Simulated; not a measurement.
## Mn3InC: parallel and opposed starts

Wanted: the moments of Mn3InC and the energy of each order that was tried.

Program: an electronic-structure code. Level of theory: PBEsol; plane-wave spin-polarised DFT, collinear, default PAW files, self-consistent single point. Results are calculated unless marked as measured.

Most raw output is cut from this account.

### Step 1. Set-up

Symmetry: Pm-3m, No. 221, cubic system. Conventional cell: a = 3.949 Å, b = 3.949 Å, c = 3.949 Å, α = 90.00°, β = 90.00°, γ = 90.00°. Nearest to Mn lie 2 C at 1.97 Å and 8 Mn at 2.79 Å and 4 In at 2.79 Å. Nearest to In lie 12 Mn at 2.79 Å. Nearest to C lie 6 Mn at 1.97 Å. Farther neighbours are not listed.

### Step 2. Order 1, typed as ferro +++

A self-consistent run from these starting moments shows which magnetic state they lead to.

All moments start parallel, the simplest order.

The input, input.yaml:

```yaml
crystal:
  lattice:
    - [3.948665, 0.0, 0.0]
    - [0.0, 3.948665, 0.0]
    - [0.0, 0.0, 3.948665]
  atoms:
    - { symbol: Mn, position: [0.5, 0.0, 0.0], spin: 3.5 }
    - { symbol: Mn, position: [0.0, 0.0, 0.5], spin: 3.5 }
    - { symbol: Mn, position: [0.0, 0.5, 0.0], spin: 3.5 }
    - { symbol: In, position: [0.5, 0.5, 0.5] }
    - { symbol: C, position: [0.0, 0.0, 0.0] }
magnetization:
  spin_polarized: true
kpoints:
  mp_grid: { grid: [8, 8, 8] }
hamiltonian:
  xc: pbesol
scf:
  occupations: { method: fermi_dirac, width: 0.15 }
  lower_state_search: "off"
checkpoint:
  write: ground.run
  compress: false
  write_wavefunctions: false
  write_every: 100000
```

Started as:

```
dft run input.yaml --threads 8 --pin off --max-ram 15360MiB --backend cpu --events-out ev --progress --plain --runs-dir out
```

Run time: 2.7 s. Hardware: 8 threads of Arm Neoverse V2, shared host; peak memory 0.53 GiB.

Site moment by atom:

```tsv
atom	site moment (μB)
Mn1	1.72
Mn2	1.72
Mn3	1.72
In4	-0.07
C5	-0.15
```

The run ends ferromagnetic, with moments up to 1.72 μB.

### Step 3. Run 2 (antiferro q=(0,0,1/2) +−+−+−)

Wavevectors q are in fractions of the reciprocal vectors of the first cell as typed.

Opposed moments come next; the k mesh has the same density, so that energies compare.

This order needs a doubled cell of 10 atoms.

input.yaml, the sections that differ from step 2:

```yaml
crystal:
  lattice:
    - [3.948665, 0.0, 0.0]
    - [0.0, 3.948665, 0.0]
    - [0.0, 0.0, 7.89733]
  atoms:
    - { symbol: Mn, position: [0.5, 0.0, 0.0], spin: 3.5 }
    - { symbol: Mn, position: [0.5, 0.0, 0.5], spin: -3.5 }
    - { symbol: Mn, position: [0.0, 0.0, 0.25], spin: 3.5 }
    - { symbol: Mn, position: [0.0, 0.0, 0.75], spin: -3.5 }
    - { symbol: Mn, position: [0.0, 0.5, 0.0], spin: 3.5 }
    - { symbol: Mn, position: [0.0, 0.5, 0.5], spin: -3.5 }
    - { symbol: In, position: [0.5, 0.5, 0.25] }
    - { symbol: In, position: [0.5, 0.5, 0.75] }
    - { symbol: C, position: [0.0, 0.0, 0.0] }
    - { symbol: C, position: [0.0, 0.0, 0.5] }
kpoints:
  mp_grid: { grid: [8, 8, 4] }
# magnetization, hamiltonian, scf, checkpoint: as in step 2
```

Run time: 13 s. Hardware: 8 threads; peak memory 1.1 GiB; 95 s of CPU time.

Site moment by atom:

```tsv
atom	site moment (μB)
Mn1	1.73
Mn2	-1.73
Mn3	1.80
Mn4	-1.80
Mn5	1.73
Mn6	-1.73
In7	-0.02
In8	0.02
C9	-0.09
C10	0.09
```

The run ends antiferromagnetic, with moments up to 1.80 μB, 10.7 meV an atom above the first run in free energy.

### Step 4. Start 3: antiferro q=(1/2,1/2,1/2) +−+−+−

The density is converged from the given moments; the state reached depends on that start.

The cell is doubled to 10 atoms to hold this order.

This run holds the same structure in another cell (a 3.949 → 7.897 Å, b 3.949 → 5.584 Å, c 7.897 → 5.584 Å, α 90.0 → 60.0°, β 90.0 → 45.0°, γ 90.0 → 45.0°).

input.yaml, the sections that differ from step 3:

```yaml
crystal:
  lattice:
    - [7.89733, 0.0, 0.0]
    - [3.948665, 3.948665, 0.0]
    - [3.948665, 0.0, 3.948665]
  atoms:
    - { symbol: Mn, position: [0.25, 0.0, 0.0], spin: 3.5 }
    - { symbol: Mn, position: [0.75, 0.0, 0.0], spin: -3.5 }
    - { symbol: Mn, position: [0.75, 0.0, 0.5], spin: 3.5 }
    - { symbol: Mn, position: [0.25, 0.0, 0.5], spin: -3.5 }
    - { symbol: Mn, position: [0.75, 0.5, 0.0], spin: 3.5 }
    - { symbol: Mn, position: [0.25, 0.5, 0.0], spin: -3.5 }
    - { symbol: In, position: [0.75, 0.5, 0.5] }
    - { symbol: In, position: [0.25, 0.5, 0.5] }
    - { symbol: C, position: [0.0, 0.0, 0.0] }
    - { symbol: C, position: [0.5, 0.0, 0.0] }
kpoints:
  mp_grid: { grid: [4, 8, 8] }
# magnetization, hamiltonian, scf, checkpoint: as in step 3
```

The job ended after 3.8 s (8 threads; peak memory 1.1 GiB; 25 s of CPU time).

Site moment by atom:

```tsv
atom	site moment (μB)
Mn1	1.63
Mn2	-1.63
Mn3	1.63
Mn4	-1.63
Mn5	1.63
Mn6	-1.63
In7	0.00
In8	0.00
C9	0.00
C10	0.00
```

The run ends antiferromagnetic, with moments up to 1.63 μB, 9.86 meV an atom above the first run in free energy.

### Step 5. Start 4: antiferro q=(0,0,1/2) +−+−−+

The cell is doubled to 10 atoms to hold this order.

input.yaml, the sections that differ from step 4:

```yaml
crystal:
  lattice:
    - [3.948665, 0.0, 0.0]
    - [0.0, 3.948665, 0.0]
    - [0.0, 0.0, 7.89733]
  atoms:
    - { symbol: Mn, position: [0.5, 0.0, 0.0], spin: 3.5 }
    - { symbol: Mn, position: [0.5, 0.0, 0.5], spin: -3.5 }
    - { symbol: Mn, position: [0.0, 0.0, 0.25], spin: 3.5 }
    - { symbol: Mn, position: [0.0, 0.0, 0.75], spin: -3.5 }
    - { symbol: Mn, position: [0.0, 0.5, 0.0], spin: -3.5 }
    - { symbol: Mn, position: [0.0, 0.5, 0.5], spin: 3.5 }
    - { symbol: In, position: [0.5, 0.5, 0.25] }
    - { symbol: In, position: [0.5, 0.5, 0.75] }
    - { symbol: C, position: [0.0, 0.0, 0.0] }
    - { symbol: C, position: [0.0, 0.0, 0.5] }
kpoints:
  mp_grid: { grid: [8, 8, 4] }
# magnetization, hamiltonian, scf, checkpoint: as in step 4
```

Wall time 8.7 s (8 threads); peak memory 1.1 GiB.

The run ends antiferromagnetic, with moments up to 1.93 μB, 18.5 meV an atom above the first run in free energy.

### Step 6. Order 5, typed as ferri ++−

input.yaml, the sections that differ from step 5:

```yaml
crystal:
  lattice:
    - [3.948665, 0.0, 0.0]
    - [0.0, 3.948665, 0.0]
    - [0.0, 0.0, 3.948665]
  atoms:
    - { symbol: Mn, position: [0.5, 0.0, 0.0], spin: 3.5 }
    - { symbol: Mn, position: [0.0, 0.0, 0.5], spin: 3.5 }
    - { symbol: Mn, position: [0.0, 0.5, 0.0], spin: -3.5 }
    - { symbol: In, position: [0.5, 0.5, 0.5] }
    - { symbol: C, position: [0.0, 0.0, 0.0] }
kpoints:
  mp_grid: { grid: [8, 8, 8] }
# magnetization, hamiltonian, scf, checkpoint: as in step 5
```

Wall time 4.6 s (8 threads); peak memory 0.64 GiB; 31 s of CPU time.

The run ends ferrimagnetic, with moments up to 2.01 μB, 26.5 meV an atom above the first run in free energy.

### Step 7. Start 6: antiferro q=(0,1/2,1/2) +−+−+−

This order needs a doubled cell of 10 atoms.

input.yaml, the sections that differ from step 6:

```yaml
crystal:
  lattice:
    - [3.948665, 0.0, 0.0]
    - [0.0, 7.89733, 0.0]
    - [0.0, 3.948665, 3.948665]
  atoms:
    - { symbol: Mn, position: [0.5, 0.0, 0.0], spin: 3.5 }
    - { symbol: Mn, position: [0.5, 0.5, 0.0], spin: -3.5 }
    - { symbol: Mn, position: [0.0, 0.75, 0.5], spin: 3.5 }
    - { symbol: Mn, position: [0.0, 0.25, 0.5], spin: -3.5 }
    - { symbol: Mn, position: [0.0, 0.25, 0.0], spin: 3.5 }
    - { symbol: Mn, position: [0.0, 0.75, 0.0], spin: -3.5 }
    - { symbol: In, position: [0.5, 0.0, 0.5] }
    - { symbol: In, position: [0.5, 0.5, 0.5] }
    - { symbol: C, position: [0.0, 0.0, 0.0] }
    - { symbol: C, position: [0.0, 0.5, 0.0] }
kpoints:
  mp_grid: { grid: [8, 4, 8] }
# magnetization, hamiltonian, scf, checkpoint: as in step 6
```

Run time: 13 s. Hardware: 8 threads; peak memory 1.2 GiB.

The run ends antiferromagnetic, with moments up to 2.08 μB, 9.66 meV an atom above the first run in free energy.

### Step 8. Ranking

Lowest of the starts tried; no proof of the ground state. Ranking, by row:

```tsv
typed order	final state	order kept	energy over the lowest (meV an atom)	energy (meV a magnetic atom)	largest moment (μB)	net moment (μB a cell)	atoms
ferro +++	ferromagnetic	yes	0	0	1.718	5.619	5
antiferro q=(0,1/2,1/2) +-+-+-	antiferromagnetic	yes	9.664	16.11	2.075	0	10
antiferro q=(1/2,1/2,1/2) +-+-+-	antiferromagnetic	yes	9.857	16.43	1.631	0	10
antiferro q=(0,0,1/2) +-+-+-	antiferromagnetic	yes	10.68	17.79	1.801	0	10
antiferro q=(0,0,1/2) +-+--+	antiferromagnetic	yes	18.47	30.79	1.933	0	10
ferri ++-	ferrimagnetic	yes	26.45	44.08	2.012	0.769	5
```

### Step 9. Check by the couplings

Couplings from a run on the lowest state (constrained moments), the nearest shells, then any above a tenth of the largest J:

```tsv
pair	distance (Å)	mean J (meV)	range within the shell (meV)
Mn–Mn	2.79	-4.91	0
Mn–Mn	3.95	-2.93	12
Mn–Mn	4.84	1.04	0
Mn–Mn	5.58	1.33	0.55
Mn–Mn	6.24	-0.142	0
Mn–Mn	6.84	-0.540	0
Mn–Mn	7.39	0.0686	0
Mn–Mn	7.90	0.0881	0.061
```

With E = −Σ J e·e over ordered pairs, summed pair by pair out to 8.38 Å, the orders cost (meV a magnetic atom):

```tsv
typed order	self-consistent	from the couplings
ferro +++	0.0	0.0
antiferro q=(0,1/2,1/2) +-+-+-	16.1	-20.6
antiferro q=(1/2,1/2,1/2) +-+-+-	16.4	-62.2
antiferro q=(0,0,1/2) +-+-+-	17.8	1.2
antiferro q=(0,0,1/2) +-+--+	30.8	-36.2
ferri ++-	44.1	-24.5
```

### Step 10. Outcome

- lowest state found: ferromagnetic (typed ferro +++)
- largest site moment in that state: 1.72 μB
- net moment a cell in that state: 5.62 μB
- next state: antiferromagnetic, 16.1 meV a magnetic atom higher

Of the runs that finished, the ferromagnetic state from the start «ferro +++» lies lowest, with moments up to 1.72 μB, 16 meV a magnetic atom below the next, an antiferromagnetic state. A coupling run on the lowest state with moments reads a negative rotation (-182 meV a cell at q = (0.00, 0.00, -0.50) of its cell, a point of a coarse mesh), so another order, collinear or not, may lie lower; for orders in the ranking the self-consistent energies outweigh this reading. The couplings rank the orders otherwise than the self-consistent runs; why was not tested.

Caveats: Only free energies at a smearing of 0.15 eV are compared; with states at the Fermi level the differences shift at zero width. Only 6 distinct collinear end states were compared; further patterns, canted and longer-period orders are not in the ranking. The cell is a computed entry of a database, at its computed volume; whether it is the phase that this substance takes at low temperature was not checked, so the results belong to this structure alone. The program's own search for lower states was off in the run that this rests on.

[Logs and program files are shortened in this print: banners, set-up blocks, solver, clock and traceback lines can be left out without a mark of their own.]

[Logs are printed without paths, hosts, clocks, repeated set-up lines and the standing remarks that a program may print on its own settings, such as how far it seeks lower states.]

[Hosts, paths, dates, database ids (printed as entryN), source tags and the programs' standing remarks are cut or masked in the printed files.]

[Where a cell is said to come from a database of computed structures, the database is the Materials Project.]
